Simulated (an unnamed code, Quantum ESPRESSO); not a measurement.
# MgTe (Fm-3m): zone-centre phonons

Aim: the zone-centre modes of MgTe (Fm-3m).

Program: Quantum ESPRESSO 7.5. Level of theory: DFT LDA, scalar-relativistic, plane waves, PseudoDojo norm-conserving pseudopotentials. Results are calculated unless marked as measured.

**1. The starting structure**

It takes space group Fm-3m (No. 225, cubic). The conventional cell has a = 5.945 Å, b = 5.945 Å, c = 5.945 Å, α = 90.00°, β = 90.00°, γ = 90.00°. Nearest to Mg lie 6 Te at 2.97 Å. Nearest to Te lie 6 Mg at 2.97 Å. Farther neighbours and most contacts between anions are not listed.

Structure file:

```cif
data_structure
_symmetry_space_group_name_H-M 'Fm-3m'
_symmetry_Int_Tables_number 225
_cell_length_a 5.9448
_cell_length_b 5.9448
_cell_length_c 5.9448
_cell_angle_alpha 90.000
_cell_angle_beta 90.000
_cell_angle_gamma 90.000
_cell_volume 210.09
loop_
_atom_site_label
_atom_site_type_symbol
_atom_site_symmetry_multiplicity
_atom_site_Wyckoff_symbol
_atom_site_fract_x
_atom_site_fract_y
_atom_site_fract_z
_atom_site_occupancy
Mg1 Mg 4 a 0.00000 0.00000 0.00000 1
Te1 Te 4 b 0.00000 0.50000 0.00000 1
```

**2. A probe with smearing**

A cheap run with smearing and empty bands tells whether the crystal has a gap, which decides between fixed occupations and smearing later on.

The input, probe.in:

```
&control
   calculation = 'scf'
   prefix = 'x'
   outdir = './tmp'
   pseudo_dir = './pseudo'
   tprnfor = .true.
   tstress = .true.
   verbosity = 'high'
/
&system
   ibrav = 2
   celldm(1) = 11.2340258
   nat = 2
   ntyp = 2
   ecutwfc = 84.0
   occupations = 'smearing'
   smearing = 'gaussian'
   degauss = 0.01
/
&electrons
   conv_thr = 1.0d-07
   mixing_beta = 0.7
   electron_maxstep = 100
/
ATOMIC_SPECIES
 Mg     24.3050  Mg.upf
 Te    127.6000  Te.upf
ATOMIC_POSITIONS crystal
 Mg     0.000000000   0.000000000   0.000000000
 Te     0.500000000   0.500000000   0.500000000
K_POINTS automatic
 6 6 6 0 0 0
```

Command:

```sh
$ OMP_NUM_THREADS=1 mpirun -n 4 pw.x -nk 4 -in probe.in > probe.out
```

What it wrote:

```text
[banners, grids, parts of the stress and lines that vanish by symmetry left out]
Program PWSCF v.7.5
     bravais-lattice index     =            2
     lattice parameter (alat)  =      11.2340  a.u.
[...]
kinetic-energy cutoff     =      84.0000  Ry
     charge density cutoff     =     336.0000  Ry
     scf convergence threshold =      1.0E-07
[...]
Exchange-correlation= SLA  PW   NOGX NOGC
                           (   1   4   0   0   0   0   0)
[...]
48 Sym. Ops., with inversion, found
[...]
(     0          1          0      )
                  (     0          0          1      )
[...]
(  0.0000000  1.0000000  0.0000000 )
                  (  0.0000000  0.0000000  1.0000000 )
[...]
(     1          0         -1      )
                  (     0          0         -1      )
[...]
(  0.0000000 -1.0000000  0.0000000 )
[...]
(     0          1         -1      )
                  (     0          1          0      )
[...]
( -1.0000000  0.0000000  0.0000000 )
                  (  0.0000000  1.0000000  0.0000000 )
[...]
number of k points=    16  Gaussian smearing, width (Ry)=  0.0100
[...]
End of self-consistent calculation
[...]
the Fermi energy is     7.7719 ev
!    total energy              =    -327.94608804 Ry
[...]
convergence has been achieved in   6 iterations
[...]
atom    1 type  1   force =     0.00000000    0.00000000   -0.00000000
     atom    2 type  2   force =    -0.00000000   -0.00000000   -0.00000000
[...]
Total force =     0.000000     Total SCF correction =     0.000000
[...]
total   stress  (Ry/bohr**3)                   (kbar)     P=      -23.12
[...]
XML data file, charge density, pseudopotentials, collected wavefunctions

   JOB DONE.
```

The job ended after 4.1 s (4 MPI ranks of Arm Neoverse V2, shared host; 16 s of CPU time).

Read from the output:

```yaml
volume_per_atom: 26.26 Å³
pressure: -2.312 GPa
gap_on_the_k_mesh: 0.3547 eV
```

A gap of 0.35 eV opens on this mesh, so the crystal is taken as an insulator; the start stands at -2.3 GPa.

**3. Relaxation**

The harmonic expansion starts where the forces on the atoms vanish, and stress shifts the frequencies, so cell and atoms are relaxed with tight thresholds.

The input, relax.in:

```
&control
   calculation = 'vc-relax'
   prefix = 'x'
   outdir = './tmp'
   pseudo_dir = './pseudo'
   tprnfor = .true.
   tstress = .true.
   forc_conv_thr = 2.0d-05
   etot_conv_thr = 1.0d-07
   nstep = 40
/
&system
   ibrav = 2
   celldm(1) = 11.2340258
   nat = 2
   ntyp = 2
   ecutwfc = 84.0
   occupations = 'fixed'
   nbnd = 15
/
&electrons
   conv_thr = 1.0d-11
   mixing_beta = 0.7
   electron_maxstep = 100
/
&ions
/
&cell
   press_conv_thr = 0.1
/
ATOMIC_SPECIES
 Mg     24.3050  Mg.upf
 Te    127.6000  Te.upf
ATOMIC_POSITIONS crystal
 Mg     0.000000000   0.000000000   0.000000000
 Te     0.500000000   0.500000000   0.500000000
K_POINTS automatic
 10 10 10 0 0 0
```

Command:

```sh
$ OMP_NUM_THREADS=1 mpirun -n 4 pw.x -nk 4 -in relax.in > relax.out
```

What it wrote:

```text
[banners, grids, parts of the stress and lines that vanish by symmetry left out]
[banner, memory and clock lines left out]
Program PWSCF v.7.5

[...]
kinetic-energy cutoff     =      84.0000  Ry
     charge density cutoff     =     336.0000  Ry
     scf convergence threshold =      1.0E-11
[...]
energy convergence thresh.=      1.0E-07
     force convergence thresh. =      2.0E-05
     press convergence thresh. =      1.0E-01
     Exchange-correlation= SLA  PW   NOGX NOGC
                           (   1   4   0   0   0   0   0)
[...]
48 Sym. Ops., with inversion, found
[...]
number of k points=    47
[...]
End of self-consistent calculation
[...]
highest occupied, lowest unoccupied level (ev):     7.5864    7.9463
!    total energy              =    -327.94682562 Ry
[...]
convergence has been achieved in  10 iterations
[...]
atom    1 type  1   force =     0.00000000    0.00000000    0.00000000
     atom    2 type  2   force =     0.00000000    0.00000000    0.00000000
     Total force =     0.000000     Total SCF correction =     0.000000
[...]
total   stress  (Ry/bohr**3)                   (kbar)     P=      -23.56
[...]
number of bfgs steps    =   0
[...]
CELL_PARAMETERS (alat= 11.23402580)
[...]
ATOMIC_POSITIONS (crystal)
Mg               0.0000000000        0.0000000000        0.0000000000
Te               0.5000000000        0.5000000000        0.5000000000
[...]
New effective cutoffs (rho, wfc):  338.04   84.67
[...]
End of self-consistent calculation
[...]
highest occupied, lowest unoccupied level (ev):     7.7432    8.1108
!    total energy              =    -327.94742825 Ry
[...]
convergence has been achieved in   6 iterations
[...]
atom    1 type  1   force =     0.00000000    0.00000000    0.00000000
     atom    2 type  2   force =     0.00000000    0.00000000    0.00000000
     Total force =     0.000000     Total SCF correction =     0.000000
[...]
total   stress  (Ry/bohr**3)                   (kbar)     P=      -18.21
[...]
number of bfgs steps    =   1
[...]
CELL_PARAMETERS (alat= 11.23402580)
[...]
ATOMIC_POSITIONS (crystal)
Mg               0.0000000000        0.0000000000        0.0000000000
Te               0.5000000000        0.5000000000        0.5000000000
[...]
New effective cutoffs (rho, wfc):  342.15   85.70
[...]
End of self-consistent calculation
[...]
highest occupied, lowest unoccupied level (ev):     7.9851    8.3626
!    total energy              =    -327.94802688 Ry
[...]
convergence has been achieved in   8 iterations
[...]
atom    1 type  1   force =    -0.00000000   -0.00000000    0.00000000
     atom    2 type  2   force =     0.00000000    0.00000000    0.00000000
     Total force =     0.000000     Total SCF correction =     0.000000
[...]
total   stress  (Ry/bohr**3)                   (kbar)     P=       -9.63
[...]
number of bfgs steps    =   2
[...]
CELL_PARAMETERS (alat= 11.23402580)
[...]
ATOMIC_POSITIONS (crystal)
[...]
New effective cutoffs (rho, wfc):  346.74   86.85
[...]
End of self-consistent calculation
[...]
highest occupied, lowest unoccupied level (ev):     8.2568    8.6449
!    total energy              =    -327.94823941 Ry
[...]
convergence has been achieved in   8 iterations
[...]
atom    1 type  1   force =     0.00000000   -0.00000000    0.00000000
     atom    2 type  2   force =     0.00000000   -0.00000000   -0.00000000
     Total force =     0.000000     Total SCF correction =     0.000000
[...]
total   stress  (Ry/bohr**3)                   (kbar)     P=        0.61
[...]
number of bfgs steps    =   3
[...]
CELL_PARAMETERS (alat= 11.23402580)
[...]
ATOMIC_POSITIONS (crystal)
[...]
New effective cutoffs (rho, wfc):  346.47   86.78
[...]
End of self-consistent calculation
[...]
highest occupied, lowest unoccupied level (ev):     8.2406    8.6281
!    total energy              =    -327.94824021 Ry
[...]
convergence has been achieved in   6 iterations
[...]
atom    1 type  1   force =    -0.00000000   -0.00000000   -0.00000000
     atom    2 type  2   force =     0.00000000    0.00000000    0.00000000
     Total force =     0.000000     Total SCF correction =     0.000000
[...]
total   stress  (Ry/bohr**3)                   (kbar)     P=       -0.02
[...]
number of bfgs steps    =   4
[...]
small trust_radius: resetting bfgs history
[...]
CELL_PARAMETERS (alat= 11.23402580)
[...]
ATOMIC_POSITIONS (crystal)
[...]
New effective cutoffs (rho, wfc):  346.47   86.79
[...]
End of self-consistent calculation
[...]
highest occupied, lowest unoccupied level (ev):     8.2407    8.6283
!    total energy              =    -327.94824021 Ry
[...]
convergence has been achieved in   3 iterations
[...]
atom    1 type  1   force =     0.00000000    0.00000000   -0.00000000
     atom    2 type  2   force =     0.00000000    0.00000000   -0.00000000
     Total force =     0.000000     Total SCF correction =     0.000000
[...]
total   stress  (Ry/bohr**3)                   (kbar)     P=       -0.01
[...]
bfgs converged in   6 scf cycles and   5 bfgs steps
[...]
End of BFGS Geometry Optimization
     Final enthalpy           =    -327.9482402079 Ry
     File ./tmp/x.bfgs deleted, as requested
[...]
CELL_PARAMETERS (alat= 11.23402580)
[...]
ATOMIC_POSITIONS (crystal)
Mg               0.0000000000       -0.0000000000       -0.0000000000
Te               0.5000000000        0.5000000000        0.5000000000
[...]
Final scf calculation at the relaxed structure.
[...]
kinetic-energy cutoff     =      84.0000  Ry
     charge density cutoff     =     336.0000  Ry
     scf convergence threshold =      1.0E-13
[...]
press convergence thresh. =      1.0E-01
     Exchange-correlation= SLA  PW   NOGX NOGC
                           (   1   4   0   0   0   0   0)
[...]
48 Sym. Ops., with inversion, found
[...]
number of k points=    47
[...]
c_bands:  1 eigenvalues not converged
     c_bands:  1 eigenvalues not converged
[...]
End of self-consistent calculation
[...]
highest occupied, lowest unoccupied level (ev):     8.2407    8.6283
!    total energy              =    -327.94822080 Ry
[...]
convergence has been achieved in  11 iterations
[...]
atom    1 type  1   force =     0.00000000    0.00000000    0.00000000
     atom    2 type  2   force =     0.00000000    0.00000000    0.00000000
     Total force =     0.000000     Total SCF correction =     0.000000
[...]
total   stress  (Ry/bohr**3)                   (kbar)     P=       -0.14
[...]
XML data file, charge density, pseudopotentials, collected wavefunctions
```

Elapsed: 69 s, on 4 MPI ranks.

The steps of the relaxation:

| step | energy less that of the first step (eV) | largest force (eV/Å) | pressure (GPa) | volume (Å³) |
| --- | --- | --- | --- | --- |
| 1 | 0.0000 | 0.0000 | -2.36 | 52.52 |
| 2 | -0.0082 | 0.0000 | -1.82 | 51.89 |
| 3 | -0.0163 | 0.0000 | -0.96 | 50.96 |
| 4 | -0.0192 | 0.0000 | 0.06 | 49.95 |
| 5 | -0.0192 | 0.0000 | 0.00 | 50.01 |
| 6 | -0.0192 | 0.0000 | 0.00 | 50.01 |
| 7 | -0.0190 | 0.0000 | -0.01 | 50.01 |

| conventional cell, symmetrised | before | after | change |
| --- | --- | --- | --- |
| a (Å) | 5.945 | 5.849 | -1.6 % |
| b (Å) | 5.945 | 5.849 | -1.6 % |
| c (Å) | 5.945 | 5.849 | -1.6 % |
| volume (Å³/atom) | 26.26 | 25.01 | -4.8 % |

Final coordinates:

```xyz
2
Lattice="-2.9243 0.0000 2.9243 0.0000 2.9243 2.9243 -2.9243 2.9243 0.0000" Properties=species:S:1:pos:R:3 pbc="T T T"
Mg    0.0000    0.0000    0.0000
Te   -2.9243    2.9243    2.9243
```

The last row of the table of steps is pw.x's closing run on a basis chosen anew for the final cell, so its energy can jump.

Read from the output:

- volume per atom: 25.01 Å³
- pressure: -0.01400 GPa
- gap on the k-mesh: 0.3876 eV

The volume changes by -4.8 % from the cell with which this run began.

**4. Ground state**

The response is built on this ground state, so it is converged far tighter than an energy would need. With a gap, occupations are fixed, which also allows the response to an electric field.

The input, scf.in:

```
&control
   calculation = 'scf'
   prefix = 'x'
   outdir = './tmp'
   pseudo_dir = './pseudo'
   tprnfor = .true.
   tstress = .true.
/
&system
   ibrav = 2
   celldm(1) = 11.05210297
   nat = 2
   ntyp = 2
   ecutwfc = 84.0
   occupations = 'fixed'
   nbnd = 15
/
&electrons
   conv_thr = 1.0d-12
   mixing_beta = 0.7
   electron_maxstep = 100
/
ATOMIC_SPECIES
 Mg     24.3050  Mg.upf
 Te    127.6000  Te.upf
ATOMIC_POSITIONS crystal
 Mg     0.000000000   0.000000000   0.000000000
 Te     0.500000000   0.500000000   0.500000000
K_POINTS automatic
 12 12 12 0 0 0
```

Command:

```sh
$ OMP_NUM_THREADS=1 mpirun -n 4 pw.x -nk 4 -in scf.in > scf.out
```

What it wrote:

```text
[banners, grids, parts of the stress and lines that vanish by symmetry left out]
[banner, memory and clock lines left out]
Program PWSCF v.7.5

[...]
kinetic-energy cutoff     =      84.0000  Ry
     charge density cutoff     =     336.0000  Ry
     scf convergence threshold =      1.0E-12
[...]
Exchange-correlation= SLA  PW   NOGX NOGC
                           (   1   4   0   0   0   0   0)
[...]
48 Sym. Ops., with inversion, found
[...]
number of k points=    72
[...]
End of self-consistent calculation
[...]
highest occupied, lowest unoccupied level (ev):     8.2441    8.6283
!    total energy              =    -327.94823480 Ry
[...]
convergence has been achieved in  11 iterations
[...]
atom    1 type  1   force =     0.00000000    0.00000000    0.00000000
     atom    2 type  2   force =     0.00000000    0.00000000   -0.00000000
     Total force =     0.000000     Total SCF correction =     0.000000
[...]
total   stress  (Ry/bohr**3)                   (kbar)     P=       -0.15
[...]
XML data file, charge density, pseudopotentials, collected wavefunctions
```

Wall time 23 s (4 MPI ranks).

Read from the output:

```
pressure          : -0.015 GPa
gap on the k-mesh : 0.3842 eV
```

The cell stands at -0.015 GPa, close enough for phonons.

(Continued in part 2 of 3.)

[Host names and launcher messages were left out of these logs when they were recorded.]

[Logs are printed without paths, hosts, clocks, repeated set-up lines and the standing remarks that a program may print on its own settings, such as how far it seeks lower states.]

[Hosts, paths, dates, database ids (printed as entryN), source tags and the programs' standing remarks are cut or masked in the printed files.]
